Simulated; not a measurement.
# Al2Se3 (model structure): what the settings do to the optical spectrum

Aim: to see which settings the spectrum of Al2Se3 (model structure) depends on, and what each costs. The structure is a model built here, which may or may not match a known phase.

Main program and level: unnamed code; DFT, PBE, plane-wave PAW, default files, scalar-relativistic, independent-particle optical response without local fields.

## Step 1: Set-up

The cell holds 5 atoms: 3 Se and 2 Al. Its edges and angles: a = 3.742 Å, b = 3.742 Å, c = 35.821 Å, α = 90.0°, β = 90.0°, γ = 60.0°. All In replaced by Al in a single layer of In2Se3. Vacuum lies along c. The height across the vacuum is the one that the program set for its solve, not the one typed.

## Step 2: Relaxation

Spectra hang on bond lengths, so the cell is first brought to its minimum.

This step: DFT, PBE, plane-wave PAW, default files, scalar-relativistic, relaxation.

Contents of input.yaml:

```yaml
crystal:
  lattice:
    - [3.74231399, 0.0, 0.0]
    - [1.86940126, 3.24166985, 0.0]
    - [0.0, 0.0, 22.38511104]
  atoms:
    - { symbol: Se, position: [0.6664557, 0.66659413, 0.63424845] }
    - { symbol: Se, position: [0.99876171, 0.99970016, 0.36575155] }
    - { symbol: Se, position: [0.33260871, 0.33314714, 0.5] }
    - { symbol: Al, position: [0.0, 0.0, 0.57865616] }
    - { symbol: Al, position: [0.66521741, 0.66629429, 0.42134384] }
  periodic: [true, true, false]
kpoints:
  mp_grid: { grid: [8, 8, 1] }
scf:
  occupations: { method: fermi_dirac, width: 0.05 }
hamiltonian:
  xc: pbe
  pseudopotentials: { kind: paw }
output:
  forces: true
  stress: true
relax:
  f_tol: 0.02
  max_steps: 50
  cell: {}
```

The run is started by

```
> dft run input.yaml --threads 4 --pin off --max-ram 8192MiB --backend cpu --events-out ev --progress --plain --runs-dir out
```

Numbers of over 12 decimals in the logs are rounded to 6 here.

The log of the run:

```text
[...]
cell:  # Å, volume = 423.5991 Å³
    - [3.695230, 0.00100028, 0]
    - [1.846748, 3.200721, 0]
    - [0, 0, 35.820666]
  atoms:
    - { symbol: Se, position: [0.666027, 0.666496, 0.396494] }
    - { symbol: Se, position: [0.999191, 0.999798, 0.228428] }
    - { symbol: Se, position: [0.332608706, 0.333147, 0.312461] }
    - { symbol: Al, position: [-0.000635817, -0.000161287, 0.362143] }
    - { symbol: Al, position: [0.665853, 0.666456, 0.262778] }
[key lines of the parts left out:]
SCF converged after 6 iterations
Free energy (F): -17486.163173 eV
Fermi energy:    -5.763624 eV
P = ½ c Tr σ = 0.0143 N/m
```

The job ended after 18 s (4 threads of AMD EPYC 9R14 (Zen 4), shared host; peak memory 1 GiB; 70 s of CPU time).

With the open boundary the program solves in a cell lengthened to 35.8 Å along the normal; volumes below are of that cell.

The steps of the relaxation:

```
step  energy less that of the first step (eV)  largest force component (eV/Å)  volume (Å³)
   1                                   0.0000                          0.3137       434.55
   2                                  -0.0184                          0.1524       423.24
   3                                  -0.0269                          0.0279       423.19
   4                                  -0.0271                          0.0017       423.60
  5*                                  -0.0268                          0.0018       423.60
```

Relaxation steps marked * repeat the geometry before them on a plane-wave basis chosen anew for their cell, so energy and pressure can jump there.

The run keeps the 2 symmetry operations that it works with, so distortions that break them were not tested.

```
cell as run  before  after  change
      a (Å)   3.742  3.695  -1.3 %
      b (Å)   3.742  3.695  -1.3 %
      γ (°)   60.03  60.00  -0.0 %
```

The atoms that moved most (Å, along periodic axes as changes of fractional coordinates times the final cell, across vacuum about the mean position):

```
atom      dx      dy      dz  length
 Al4  -0.003  -0.001   0.019   0.019
 Al5   0.003   0.001  -0.019   0.019
 Se1  -0.002   0.000   0.005   0.005
 Se2   0.002   0.000  -0.005   0.005
```

The relaxed structure:

```xyz
5
Lattice="3.6952 0.0010 0.0000 1.8467 3.2007 0.0000 0.0000 0.0000 35.8207" Properties=species:S:1:pos:R:3
Se    3.6920    2.1339   14.2027
Se    5.5386    3.2011    8.1824
Se    1.8443    1.0666   11.1926
Al   -0.0026   -0.0005   12.9722
Al    3.6913    2.1338    9.4129
```

The relaxation ends with a largest force component of 0.0018 eV/Å.

## Step 3: Spectrum

The spectrum is a sum over vertical transitions between filled and empty bands at the fixed density, so many empty bands are needed.

This step: DFT, PBE, plane-wave PAW, default files, scalar-relativistic, independent-particle optical response without local fields.

Contents of input.yaml:

```yaml
crystal:
  lattice:
    - [3.6952298254, 0.0010002795, 0.0]
    - [1.8467477304, 3.2007207278, 0.0]
    - [0.0, 0.0, 21.02]
  atoms:
    - { symbol: Se, position: [0.6660268727, 0.6664961339, 0.6432021758] }
    - { symbol: Se, position: [0.9991905393, 0.9997981541, 0.3567978242] }
    - { symbol: Se, position: [0.332608706, 0.333147144, 0.5] }
    - { symbol: Al, position: [-0.0006358168, -0.0001612873, 0.5846648718] }
    - { symbol: Al, position: [0.6658532288, 0.6664555753, 0.4153351282] }
kpoints:
  mp_grid: { grid: [8, 8, 1] }
scf:
  occupations: { method: fixed }
hamiltonian:
  xc: pbe
  pseudopotentials: { kind: paw }
output:
  optics:
    e_range: [0, 15]
    de: 0.05
    sigma: 0.05
    nscf_kmesh: { grid: [12, 12, 1] }
    bands: { spectra_wanted_up_to: 15 }
```

The log of the run:

```text
[...]
Crystal: 5 atoms, lattice volume = 248.573 Å³
Basis set: ecut = 420 eV, 4895 PW (Γ)
Bands: 33, of which v1, the nominal top of the filled ones, is band 27 counted from 1 (26 counted from 0)
[...]
k-points: 34 of 64
[...]
SCF 1 converged in 10 iterations: F = -17486.163213 eV  dr2 = 1.88e-12
[...]
SCF converged after 10 iterations
Free energy (F): -17486.163213 eV
[...]
Fermi energy:    -0.435878 eV
[...]
(head of the table of spectra)
# eps_inf(xx yy zz) = 4.903956 4.903986 4.316452
# eps_inf_bands = all
# eps_inf_summed_bands(xx yy zz) = 4.888164 4.888194 4.300219
# eps_inf_completed(xx yy zz) = 4.903956 4.903986 4.316452
# k_sum = mesh_cells
# eps2_relative_error = 0.0009
# eps_inf_relative_error = 0.0037
# f_sum_n_eff(xx yy zz) = 23.545330 23.548283 23.448141 of n_electrons = 54.000000
# f_sum_n_eff_momentum_only(xx yy zz) = 23.792239 23.791601 23.696094
# n_bands = 81
# n_bands_set_by = photon_energy
# valid_up_to_ev = 20.992209
# evaluated_top_ev = 69.400000
# all_electron_strengths = true
# band_completion = completed
# lanczos_steps = 8
# wanted_up_to_ev = 15.000000
# change_inside_cells = 0.0004 (estimated)
```

The job ended after 62 s (4 threads; peak memory 2.1 GiB).

This step gave:

* static polarisability along x: 6.530 Å
* onset (0.5 % absorbance, or the direct gap if higher): 1.299 eV
* strongest absorbance peak: 5.799 eV
* peak absorbance: 30.63 %
* least direct gap on the mesh: 1.299 eV
* bands summed: 81
* spectra valid up to: 20.99 eV
* program's estimate of the k-sum error in Im epsilon: 0.09 %
* electrons in the f-sum: 23.55

The absorbance of the free sheet, E ∥ x or y has structure finer than the step of the table below, so its rows give means over 0.5 eV, whole bins alone (the curve runs from 0 to 15 eV). Peaks (eV: height): 5.05: 27.7, 5.80: 30.6, 6.95: 26.5.

The absorbance of the free sheet, E ∥ x or y by photon energy; means over each step:

photon energy (eV), absorbance of the free sheet, E ∥ x or y (%) and a bar:
```
      0.5        0.0 
      1.0        0.0 
      1.5        1.4 ##
      2.0        1.0 #
      2.5        2.1 ##
      3.0       11.1 #############
      3.5       13.3 ###############
      4.0       17.5 ####################
      4.5       18.2 #####################
      5.0       25.9 ##############################
      5.5       24.6 #############################
      6.0       24.1 ############################
      6.5       21.9 #########################
      7.0       23.9 ############################
      7.5       18.8 ######################
      8.0       16.5 ###################
      8.5       12.9 ###############
      9.0       11.1 #############
      9.5        9.1 ###########
     10.0        9.4 ###########
     10.5        7.9 #########
     11.0        6.3 #######
     11.5        5.3 ######
     12.0        4.7 #####
     12.5        4.6 #####
     13.0        4.6 #####
     13.5        4.0 #####
     14.0        3.9 ####
     14.5        3.6 ####
```

## Step 4: Settings drawn wide

The geometry of step 3 again, with the solver changed.

A run with unusual but legal settings.

input.yaml: that of step 3 with these lines changed.

```diff
@@ -15,2 +15,3 @@
   occupations: { method: fixed }
+  eigensolver: { kind: davidson }
 hamiltonian:
```

The log of the run:

```text
[...]
Crystal: 5 atoms, lattice volume = 248.573 Å³
Basis set: ecut = 420 eV, 4895 PW (Γ)
Bands: 33, of which v1, the nominal top of the filled ones, is band 27 counted from 1 (26 counted from 0)
[...]
k-points: 34 of 64
[...]
SCF 1 converged in 10 iterations: F = -17486.163213 eV  dr2 = 6.73e-13
[...]
SCF converged after 10 iterations
Free energy (F): -17486.163213 eV
[...]
Fermi energy:    -0.435877 eV
[...]
(head of the table of spectra)
# eps_inf(xx yy zz) = 4.903955 4.903986 4.316452
# eps_inf_bands = all
# eps_inf_summed_bands(xx yy zz) = 4.888163 4.888194 4.300219
# eps_inf_completed(xx yy zz) = 4.903955 4.903986 4.316452
# k_sum = mesh_cells
# eps2_relative_error = 0.0009
# eps_inf_relative_error = 0.0037
# f_sum_n_eff(xx yy zz) = 23.545330 23.548283 23.448141 of n_electrons = 54.000000
# f_sum_n_eff_momentum_only(xx yy zz) = 23.792239 23.791601 23.696094
# n_bands = 81
# n_bands_set_by = photon_energy
# valid_up_to_ev = 20.992209
# evaluated_top_ev = 69.400000
# all_electron_strengths = true
# band_completion = completed
# lanczos_steps = 8
# wanted_up_to_ev = 15.000000
# change_inside_cells = 0.0004 (estimated)
```

Wall time 57 s (4 threads); peak memory 2.1 GiB; 3.7 min of CPU time.

The absorbance of the free sheet has structure finer than the step of the table below, so its rows give means over 0.5 eV, whole bins alone (the curve runs from 0 to 15 eV). Peaks (eV: height): base run 5.05: 27.7, 5.80: 30.6, 6.95: 26.5; settings drawn wide 5.05: 27.7, 5.80: 30.6, 6.95: 26.5.

The runs together. The absorbance of the free sheet by photon energy; means over each step:

```
photon energy (eV)  base run (%)  settings drawn wide (%)
               0.5             0                        0
               1.0       0.00976                  0.00976
               1.5          1.39                     1.39
               2.0          1.03                     1.03
               2.5          2.14                     2.14
               3.0          11.1                     11.1
               3.5          13.3                     13.3
               4.0          17.5                     17.5
               4.5          18.2                     18.2
               5.0          25.9                     25.9
               5.5          24.6                     24.6
               6.0          24.1                     24.1
               6.5          21.9                     21.9
               7.0          23.9                     23.9
               7.5          18.8                     18.8
               8.0          16.5                     16.5
               8.5          12.9                     12.9
               9.0          11.1                     11.1
               9.5          9.09                     9.09
              10.0          9.36                     9.36
              10.5          7.92                     7.92
              11.0          6.29                     6.29
              11.5          5.29                     5.29
              12.0          4.70                     4.70
              12.5          4.56                     4.56
              13.0          4.57                     4.57
              13.5          4.00                     4.00
              14.0          3.86                     3.86
              14.5          3.61                     3.61
```

The static polarisability stays at 6.53 Å, the least direct gap stays at 1.30 eV, the onset stays at 1.30 eV and the strongest peak stays at 5.80 eV, at about the same cost.

## Step 5: Coarser mesh, 8×8×1

A change of the response mesh tests the sum over the zone.

input.yaml: that of step 4 with these lines changed.

```diff
@@ -15,3 +15,2 @@
   occupations: { method: fixed }
-  eigensolver: { kind: davidson }
 hamiltonian:
@@ -24,3 +23,3 @@
     sigma: 0.05
-    nscf_kmesh: { grid: [12, 12, 1] }
+    nscf_kmesh: { grid: [8, 8, 1] }
     bands: { spectra_wanted_up_to: 15 }
```

The log of the run:

```text
[...]
Crystal: 5 atoms, lattice volume = 248.573 Å³
Basis set: ecut = 420 eV, 4895 PW (Γ)
Bands: 33, of which v1, the nominal top of the filled ones, is band 27 counted from 1 (26 counted from 0)
[...]
k-points: 34 of 64
[...]
SCF 1 converged in 10 iterations: F = -17486.163213 eV  dr2 = 1.88e-12
[...]
SCF converged after 10 iterations
Free energy (F): -17486.163213 eV
[...]
Fermi energy:    -0.435878 eV
[...]
(head of the table of spectra)
# eps_inf(xx yy zz) = 4.903568 4.903561 4.316083
# eps_inf_bands = all
# eps_inf_summed_bands(xx yy zz) = 4.887685 4.887678 4.299837
# eps_inf_completed(xx yy zz) = 4.903568 4.903561 4.316083
# k_sum = mesh_cells
# eps2_relative_error = 0.0018
# eps_inf_relative_error = 0.0038
# f_sum_n_eff(xx yy zz) = 23.534863 23.536361 23.441426 of n_electrons = 54.000000
# f_sum_n_eff_momentum_only(xx yy zz) = 23.790880 23.789542 23.698407
# n_bands = 81
# n_bands_set_by = photon_energy
# valid_up_to_ev = 20.989480
# evaluated_top_ev = 69.450000
# all_electron_strengths = true
# band_completion = completed
# lanczos_steps = 8
# wanted_up_to_ev = 15.000000
# change_inside_cells = 0.0006 (estimated)
```

Run time: 42 s. Hardware: 4 threads; peak memory 1.5 GiB; 2.7 min of CPU time.

This step gave:

| Item | Value |
| --- | --- |
| strongest absorbance peak | 5.800 eV |
| peak absorbance | 30.60 % |
| program's estimate of the k-sum error in Im epsilon | 0.18 % |
| electrons in the f-sum | 23.53 |

The absorbance of the free sheet has structure finer than the step of the table below, so its rows give means over 0.5 eV, whole bins alone (the curve runs from 0 to 15 eV). Peaks (eV: height): base run 5.05: 27.7, 5.80: 30.6, 6.95: 26.5; coarser mesh, 8×8×1 5.05: 27.7, 5.80: 30.6, 6.95: 26.4.

The runs together. Table of absorbance of the free sheet by photon energy; means over each step:

```
photon energy (eV)  base run (%)  coarser mesh, 8×8×1 (%)
               0.5             0                        0
               1.0       0.00976                  0.00989
               1.5          1.39                     1.39
               2.0          1.03                     1.03
               2.5          2.14                     2.14
               3.0          11.1                     11.1
               3.5          13.3                     13.3
               4.0          17.5                     17.5
               4.5          18.2                     18.2
               5.0          25.9                     25.9
               5.5          24.6                     24.6
               6.0          24.1                     24.1
               6.5          21.9                     21.9
               7.0          23.9                     23.9
               7.5          18.8                     18.8
               8.0          16.5                     16.5
               8.5          12.9                     12.9
               9.0          11.1                     11.1
               9.5          9.09                     9.09
              10.0          9.36                     9.36
              10.5          7.92                     7.92
              11.0          6.29                     6.29
              11.5          5.29                     5.28
              12.0          4.70                     4.71
              12.5          4.56                     4.56
              13.0          4.57                     4.56
              13.5          4.00                     4.00
              14.0          3.86                     3.86
              14.5          3.61                     3.61
```

The static polarisability stays at 6.53 Å, the least direct gap stays at 1.30 eV, the onset stays at 1.30 eV and the strongest peak stays at 5.80 eV, in 68 % of the base run's time.

## Step 6: One more variant

In this try the input is made faulty on purpose, to show what that does.

input.yaml: that of step 5 with these lines changed.

```diff
@@ -15,2 +15,3 @@
   occupations: { method: fixed }
+  max_iter: 60
 hamiltonian:
@@ -23,3 +24,4 @@
     sigma: 0.05
-    nscf_kmesh: { grid: [8, 8, 1] }
+    nscf_kmesh: { grid: [12, 12, 1] }
     bands: { spectra_wanted_up_to: 15 }
+    scheme: cold
```

The log of the run:

```text
Error: YAML parse error: error: line 27 column 13: output.optics.scheme: cold is refused: its kernel is skewed, so a line and its antiresonant partner do not cancel as a pair of levels closes, which can overweight such pairs tenfold and more. Type one of fermi_dirac, gaussian, methfessel_paxton (the default is gaussian). cold is still served as scf.occupations.method
  --> <input>:27:13
   |
25 |     nscf_kmesh: { grid: [12, 12, 1] }
26 |     bands: { spectra_wanted_up_to: 15 }
27 |     scheme: cold
```

It took 0.03 s on 4 threads; peak memory 0.03 GiB.

The run ended with an error.

The fault put into the input: cold smearing asked as the line shape (output.optics.scheme = "cold").

The base run's input doesn't have this fault.

[end of part 1 of 2]

[Logs are printed without paths, hosts, clocks, repeated set-up lines and the standing remarks that a program may print on its own settings, such as how far it seeks lower states.]

[Hosts, paths, dates, database ids (printed as entryN), source tags and the programs' standing remarks are cut or masked in the printed files.]
